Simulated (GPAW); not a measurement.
## Quasiparticle gap of BiTeI (P3m1) in GPAW

It takes space group P3m1 (No. 156, trigonal). Conventional cell: a = 4.339 Å, b = 4.339 Å, c = 6.854 Å, α = 90.00°, β = 90.00°, γ = 120.00°. Nearest to Bi lie 3 Te at 2.98 Å and 3 I at 3.20 Å. Nearest to Te lie 3 Bi at 2.98 Å. Nearest to I lie 3 Bi at 3.20 Å. Farther neighbours and most contacts between anions are not listed.

```
method                               : DFT, LDA, plane waves, PAW (and 1 further level or step)
program                              : GPAW 26.7.0
settings of one run                  : cutoff 450 eV, GPAW PAW setups 1.2.1 data release, 3×3×4 k-mesh, nbands 727
cost                                 : 4 runs, 2.5 min in all on 8 MPI ranks of Arm Neoverse V2, shared host (the runs of this entry)
notes                                : The lattice is a measured one from papers, the positions are the Materials Project’s; both are kept fixed. Limits: no spin-orbit coupling. Only 2 of the mesh’s irreducible points were corrected, so a valley elsewhere could overtake. Bands and cutoff are finite, so the gap is not at the basis limit. The miss can reach some tenths of an eV and take either sign; the mesh is an error of its own. The 3×3×4 mesh is coarse for this cell, which bears on the long-range parts of exchange and screening.
LDA gap                              : 1.08 eV, indirect
G0W0 gap on the mesh                 : 1.71 eV
G0W0 gap over the zone (rigid shift) : 1.60 eV
GW settings                          : 3×3×4 mesh, 333 bands, screening to 120 eV, Godby-Needs plasmon pole
known limits                         : not at the basis limit; no spin-orbit coupling; coarse k mesh
```

G0W0 moves the gap on the mesh from 1.20 eV to 1.71 eV (+0.51 eV), with Z of 0.79 and 0.80 at the edges. The mesh misses the band edges by 0.12 eV in all; a rigid shift gives 1.60 eV for the zone.

[Paths, hosts, dates, memory and timing lines, banners, echoed tables and standing remarks are left out of the program output.]

[Logs are printed without paths, hosts, clocks, repeated set-up lines and the standing remarks that a program may print on its own settings, such as how far it seeks lower states.]

[Runs of the session that timed out or met a known fault of the program may be left out.]

[Hosts, paths, dates, database ids (printed as entryN), source tags and the programs' standing remarks are cut or masked in the printed files.]
